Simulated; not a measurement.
# Optical response of a layer of PbF4 (model structure)

Aim: how much light one layer of PbF4 (model structure) absorbs, and at which energies. The cell was made here by substitution or stacking, whether or not such a phase is known.

Program: an electronic-structure code. Level of theory: DFT, PBE, plane-wave PAW, default files, scalar-relativistic, independent-particle optical response without local fields. Results are calculated unless marked as measured.

Most raw output is cut from this account.

**1. The starting structure**

The cell holds 5 atoms: 1 Pb and 4 F. Its edges and angles: a = 4.120 Å, b = 5.826 Å, c = 31.447 Å, α = 90.0°, β = 90.0°, γ = 45.0°. All Sn replaced by Pb in a single layer of SnF4. Vacuum lies along c. The height across the vacuum is the one that the program set for its solve, not the one typed.

As a file:

```cif
data_structure
_symmetry_space_group_name_H-M 'P 1'
_symmetry_Int_Tables_number 1
_cell_length_a 4.1195
_cell_length_b 5.8259
_cell_length_c 31.4467
_cell_angle_alpha 90.000
_cell_angle_beta 90.000
_cell_angle_gamma 45.000
_cell_volume 533.67
loop_
_atom_site_label
_atom_site_type_symbol
_atom_site_fract_x
_atom_site_fract_y
_atom_site_fract_z
_atom_site_occupancy
Pb1 Pb 0.00000 0.00000 0.31416 1
F2 F 0.50000 0.50000 0.31416 1
F3 F 0.50000 0.00000 0.31416 1
F4 F 0.00000 0.00000 0.37495 1
F5 F 0.00000 0.00000 0.25337 1
```

**2. Relaxation**

Spectra hang on bond lengths, so the cell is first brought to its minimum.

This step: DFT, PBE, plane-wave PAW, default files, scalar-relativistic, relaxation.

Contents of input.yaml:

```yaml
crystal:
  lattice:
    - [4.11952316, 0.0, 0.0]
    - [4.11952316, 4.11952316, 0.0]
    - [0.0, 0.0, 19.75882]
  atoms:
    - { symbol: Pb, position: [0.0, 0.0, 0.5] }
    - { symbol: F, position: [0.5, 0.5, 0.5] }
    - { symbol: F, position: [0.5, 0.0, 0.5] }
    - { symbol: F, position: [0.0, 0.0, 0.59675033] }
    - { symbol: F, position: [0.0, 0.0, 0.40324967] }
  periodic: [true, true, false]
kpoints:
  mp_grid: { grid: [9, 9, 1] }
scf:
  occupations: { method: fermi_dirac, width: 0.05 }
hamiltonian:
  xc: pbe
  pseudopotentials: { kind: paw }
output:
  forces: true
  stress: true
relax:
  f_tol: 0.02
  max_steps: 50
  cell: {}
```

Run with:

```bash
dft run input.yaml --threads 4 --pin off --max-ram 8192MiB --backend cpu --events-out ev --progress --plain --runs-dir out
```

Run time: 23 s. Hardware: 4 threads of Intel Xeon Platinum 8488C (Sapphire Rapids), shared host; peak memory 1.1 GiB; 87 s of CPU time.

With the open boundary the program solves in a cell lengthened to 31.4 Å along the normal; volumes below are of that cell.

Step by step:

```
step  energy less that of the first step (eV)  largest force component (eV/Å)  volume (Å³)
   1                                   0.0000                          1.9058       533.67
   2                                  -0.5051                          0.1369       578.54
   3                                  -0.5211                          0.0165       590.53
   4                                  -0.5205                          0.0007       593.03
  5*                                  -0.5985                          0.0044       593.03
   6                                  -0.6031                          0.0062       601.98
   7                                  -0.6016                          0.0217       605.14
   8                                  -0.6019                          0.0006       604.75
  9*                                  -0.6093                          0.0015       604.75
```

Relaxation steps marked * repeat the geometry before them on a plane-wave basis chosen anew for their cell, so energy and pressure can jump there.

Forces are held to the 16 operations that the run works with; a distortion that breaks them can't arise in this run.

```
cell as run  before  after  change
      a (Å)   4.120  4.385  +6.5 %
      b (Å)   5.826  6.202  +6.5 %
```

The atoms that moved most (Å, along periodic axes as changes of fractional coordinates times the final cell, across vacuum about the mean position):

```
atom     dx     dy      dz  length
  F5  0.000  0.000  -0.068   0.068
  F4  0.000  0.000   0.068   0.068
```

The relaxation ends with a largest force component of 0.0015 eV/Å.

**3. Ground state and bands**

The self-consistent density comes first; it also tells whether there is a gap, which decides the occupations and the need for a Drude term.

This step: DFT, PBE, plane-wave PAW, default files, scalar-relativistic, ground state.

The cell differs from the one that the last finished run ended in (c 31.447 → 18.960 Å).

Contents of input.yaml:

```yaml
crystal:
  lattice:
    - [4.3852995065, 0.0, 0.0]
    - [4.3852995065, 4.3852995065, 0.0]
    - [0.0, 0.0, 18.96]
  atoms:
    - { symbol: Pb, position: [0.0, 0.0, 0.5] }
    - { symbol: F, position: [0.5, 0.5, 0.5] }
    - { symbol: F, position: [0.5, 0.0, 0.5] }
    - { symbol: F, position: [0.0, 0.0, 0.6044207312] }
    - { symbol: F, position: [0.0, 0.0, 0.3955792688] }
kpoints:
  mp_grid: { grid: [9, 9, 1] }
  band_path:
    path: [[0.5, 0.0, 0.0], [0.0, 0.0, 0.0], [0.5, 0.5, 0.0], [0.5, 0.0, 0.0]]
    npoints: 20
scf:
  occupations: { method: fermi_dirac, width: 0.05 }
  n_extra_bands: 9
hamiltonian:
  xc: pbe
  pseudopotentials: { kind: paw }
output:
  forces: true
  stress: true
  populations: true
  write_bands: true
  write_density: true
  write_potential: true
  elf: true
  volumetric_format: npy
```

Wall time 3.9 s (4 threads); peak memory 0.92 GiB.

Read-outs, printed or worked out from the files:

| Quantity | Value |
| --- | --- |
| free energy | -15137.8663 eV |
| Fermi energy | -6.644 eV |
| gap by band count | 2.593 eV |
| electrons | 42 |
| symmetry operations | 16 |
| gap on the k-mesh | 2.593 eV |
| gap on the path | 2.589 eV |
| least direct gap on the path | 2.757 eV |

There is a gap, 2.59 eV on the path, so no carriers' term is needed.

The electronic bands at the labelled points (eV, zero at the Fermi level; v1 is the highest filled band, c1 the lowest empty one):

```
  point     v4     v3     v2     v1    c1    c2    c3     c4
      M  -1.82  -1.64  -1.38  -1.38  3.83  7.22  7.22   9.62
halfway  -1.72  -1.70  -1.47  -1.45  2.15  8.33  8.73   8.81
      Γ  -1.67  -1.67  -1.55  -1.55  1.21  7.94  8.08   9.20
halfway  -1.71  -1.67  -1.54  -1.46  1.69  8.19  8.36   9.20
      X  -1.83  -1.67  -1.54  -1.39  2.56  7.21  9.27  10.01
halfway  -1.83  -1.69  -1.46  -1.38  3.00  7.23  8.73   9.44
      M  -1.82  -1.64  -1.38  -1.38  3.83  7.22  7.22   9.62
```

ELF in the ca plane at fractional y = 0.000, with atoms of Pb and F within 0.2 Å of it. It is the smooth field of the valence electrons, not physical close to the nuclei.

Ten even steps from '0' (0.00) to '9' (0.81), each cell a mean:
```
00000000000000169985310238898300000000000000
00000000000000148972233325996200000000000000
00000000000000013420133201342000000000000000
00000000000000000001688730000000000000000000
00000000000000000004987961000000000000000000
00000000000000000003898950000000000000000000
00000000000000001100366410111000000000000000
00000000000000025741122212664100000000000000
00000000000000159984322327997200000000000000
00000000000000169785200138788300000000000000
```
Atoms in or near the plane, at fractional coordinates: Pb at (0.50, 0.00), F at (0.50, 0.50), F at (0.60, 0.00), F at (0.40, 0.00).

Electrostatic potential energy in the ca plane at fractional y = 0.000, with atoms of Pb and F within 0.2 Å of it. With pseudopotentials it is smooth inside the atoms' cores, unlike the true potential.

Ten even steps from '0' (-44 eV) to '9' (3 eV), each cell a mean:
```
99999999999999994016101044018999999999999999
99999999999999999788510378789999999999999999
99999999999999999999876789999999999999999999
99999999999999999999843799999999999999999999
99999999999999999999700399999999999999999999
99999999999999999999810599999999999999999999
99999999999999999999876899999999999999999999
99999999999999999998744689999999999999999999
99999999999999997357300167459999999999999999
99999999999999992005013032007999999999999999
```
Atoms in or near the plane, at fractional coordinates: Pb at (0.50, 0.00), F at (0.50, 0.50), F at (0.60, 0.00), F at (0.40, 0.00).

**4. Spectrum**

With the density converged, the vertical transitions are summed over the zone.

This step: DFT, PBE, plane-wave PAW, default files, scalar-relativistic, independent-particle optical response without local fields.

input.yaml, the sections that differ from step 3:

```yaml
kpoints:
  mp_grid: { grid: [9, 9, 1] }
scf:
  occupations: { method: fixed }
output:
  optics:
    e_range: [0, 15]
    de: 0.05
    sigma: 0.15
    nscf_kmesh: { grid: [12, 12, 1] }
    bands: { spectra_wanted_up_to: 15 }
# crystal, hamiltonian: as in step 3
```

The job ended after 18 s (4 threads; peak memory 1.3 GiB).

Read-outs, printed or worked out from the files:

- static polarisability along x: 0.6589 Å
- onset (0.5 % absorbance, or the direct gap if higher): 3.030 eV
- strongest absorbance peak: 9.127 eV
- peak absorbance: 5.790 %
- least direct gap on the mesh: 2.757 eV
- bands summed: 59
- spectra valid up to: 20.01 eV
- program's estimate of the k-sum error in Im epsilon: 0.07 %
- electrons in the f-sum: 11.48

The absorbance of the free sheet, E ∥ x or y has structure finer than the step of the table below, so its rows give means over 0.5 eV, whole bins alone (the curve runs from 0 to 15 eV). Peaks (eV: height): 4.25: 2.38, 4.95: 2.93, 6.15: 4.54, 9.15: 5.75, 9.85: 4.59, 12.05: 3.31, 14.40: 3.53.

The absorbance of the free sheet, E ∥ x or y by photon energy; means over each step:

photon energy (eV), absorbance of the free sheet, E ∥ x or y (%) and a bar:
```
      2.0       0.00 
      2.5       0.01 
      3.0       0.40 ###
      3.5       1.03 #######
      4.0       1.92 ##############
      4.5       1.86 #############
      5.0       2.24 ################
      5.5       0.56 ####
      6.0       2.89 #####################
      6.5       2.16 ###############
      7.0       0.96 #######
      7.5       0.24 ##
      8.0       0.03 
      8.5       0.06 
      9.0       3.64 ##########################
      9.5       4.10 #############################
     10.0       4.19 ##############################
     10.5       3.70 ###########################
     11.0       2.55 ##################
     11.5       2.43 #################
     12.0       3.12 ######################
     12.5       2.44 #################
     13.0       2.54 ##################
     13.5       2.30 #################
     14.0       2.08 ###############
     14.5       3.32 ########################
```

The Im polarisability per area, E ∥ x or y has structure finer than the step of the table below, so its rows give means over 0.5 eV, whole bins alone (the curve runs from 0 to 15 eV). Peaks (eV: height): 4.25: 0.900, 4.95: 0.958, 6.15: 1.22, 9.10: 1.05, 12.05: 0.447, 14.40: 0.400.

Im polarisability per area, E ∥ x or y against photon energy; means over each step:

photon energy (eV), Im polarisability per area, E ∥ x or y (Å) and a bar:
```
      2.0       0.00 
      2.5       0.00 
      3.0       0.21 ########
      3.5       0.46 ##################
      4.0       0.77 ##############################
      4.5       0.67 ##########################
      5.0       0.72 ############################
      5.5       0.16 ######
      6.0       0.78 ##############################
      6.5       0.54 #####################
      7.0       0.22 ########
      7.5       0.05 ##
      8.0       0.01 
      8.5       0.01 
      9.0       0.66 ##########################
      9.5       0.71 ###########################
     10.0       0.69 ###########################
     10.5       0.58 ######################
     11.0       0.38 ###############
     11.5       0.34 #############
     12.0       0.42 ################
     12.5       0.32 ############
     13.0       0.31 ############
     13.5       0.27 ###########
     14.0       0.24 #########
     14.5       0.37 ##############
```

Table of Re polarisability per area, E ∥ x or y by photon energy:

```
photon energy (eV)  Re polarisability per area, E ∥ x or y (Å)
               0.0                                       0.659
               0.5                                       0.663
               1.0                                       0.678
               1.5                                       0.706
               2.0                                       0.755
               2.5                                       0.858
               3.0                                        1.02
               3.5                                        1.12
               4.0                                       0.845
               4.5                                       0.334
               5.0                                       0.173
               5.5                                       0.280
               6.0                                       0.947
               6.5                                      -0.112
               7.0                                      0.0516
               7.5                                       0.167
               8.0                                       0.394
               8.5                                       0.634
               9.0                                        1.15
               9.5                                       0.403
              10.0                                       0.137
              10.5                                      0.0579
              11.0                                     -0.0696
              11.5                                       0.212
              12.0                                       0.146
              12.5                                      0.0430
              13.0                                       0.132
              13.5                                       0.140
              14.0                                       0.183
              14.5                                       0.155
              15.0                                       0.164
```

**5. Static response with local fields**

A static field by perturbation theory: the induced potential is included, and the Born charges come with it.

This step: DFT, PBE, plane-wave PAW, default files, scalar-relativistic, static field response by perturbation theory with local fields.

input.yaml, the sections that differ from step 4:

```yaml
crystal:
  lattice:
    - [4.3852995065, 0.0, 0.0]
    - [4.3852995065, 4.3852995065, 0.0]
    - [0.0, 0.0, 18.96]
  atoms:
    - { symbol: Pb, position: [0.0, 0.0, 0.5] }
    - { symbol: F, position: [0.5, 0.5, 0.5] }
    - { symbol: F, position: [0.5, 0.0, 0.5] }
    - { symbol: F, position: [0.0, 0.0, 0.6044207312] }
    - { symbol: F, position: [0.0, 0.0, 0.3955792688] }
  periodic: [true, true, false]
dielectric: {}
# kpoints, scf, hamiltonian: as in step 4
# output: removed
```

It took 56 s on 4 threads; peak memory 2.6 GiB.

Read-outs, printed or worked out from the files:

- static polarisability along x: 0.6267 Å

Polarisability per area with local fields (Å):

```
0.6267 0.0000 0.0000
0.0000 0.6267 0.0000
0.0000 0.0000 0.2454
```

Diagonal elements. Born, by row:

```
atom  Z*xx (e)  Z*yy (e)  Z*zz (e)
 Pb1     4.424     4.424     1.206
  F2    -0.586    -2.665    -0.204
  F3    -2.665    -0.586    -0.204
  F4    -0.587    -0.587    -0.399
  F5    -0.587    -0.587    -0.399
```

The principal values of the polarisability per area with local fields are 0.2454, 0.6267 and 0.6267 Å.

**6. Results**

```
gap on the path                                                   : 2.59 eV
least direct gap on the path                                      : 2.76 eV
static polarisability along x                                     : 0.659 Å
onset (0.5 % absorbance, or the direct gap if higher)             : 3.03 eV
strongest absorbance peak                                         : 9.13 eV
peak absorbance                                                   : 5.79 %
static polarisability along x (static response with local fields) : 0.627 Å
```

In words: At this level (PBE, independent particles) the PbF4 sheet has a static in-plane polarisability of 0.66 Å (0.63 Å with local fields) and absorbs 0.0 % of green light at normal incidence. The gap is indirect (2.59 eV), so absorption without phonons can begin only at the direct gap of 2.76 eV. In the base run the highest peak of the absorbance is 5.8 % of normally incident light, at 9.13 eV (E ∥ x, up to 15 eV). With local fields and the functional's kernel the static response is 0.627 against 0.659 for independent particles (-5 %). In the base spectrum excitons and phonon-assisted transitions are missing, and so are local fields; PBE gaps are as a rule too small, which pulls the onset down and the polarisability up, while the missing spin-orbit coupling works the other way with such heavy atoms. In the base run ε includes the program's bounded estimate of what the bands above those summed add. Spin-orbit coupling is left out although heavy atoms are present. In the base run the cell is 19.0 Å high, and the in-plane polarisability is (ε − 1) times that height over 4π; a run in another cell uses its own height.

[Logs are printed without paths, hosts, clocks, repeated set-up lines and the standing remarks that a program may print on its own settings, such as how far it seeks lower states.]

[Hosts, paths, dates, database ids (printed as entryN), source tags and the programs' standing remarks are cut or masked in the printed files.]
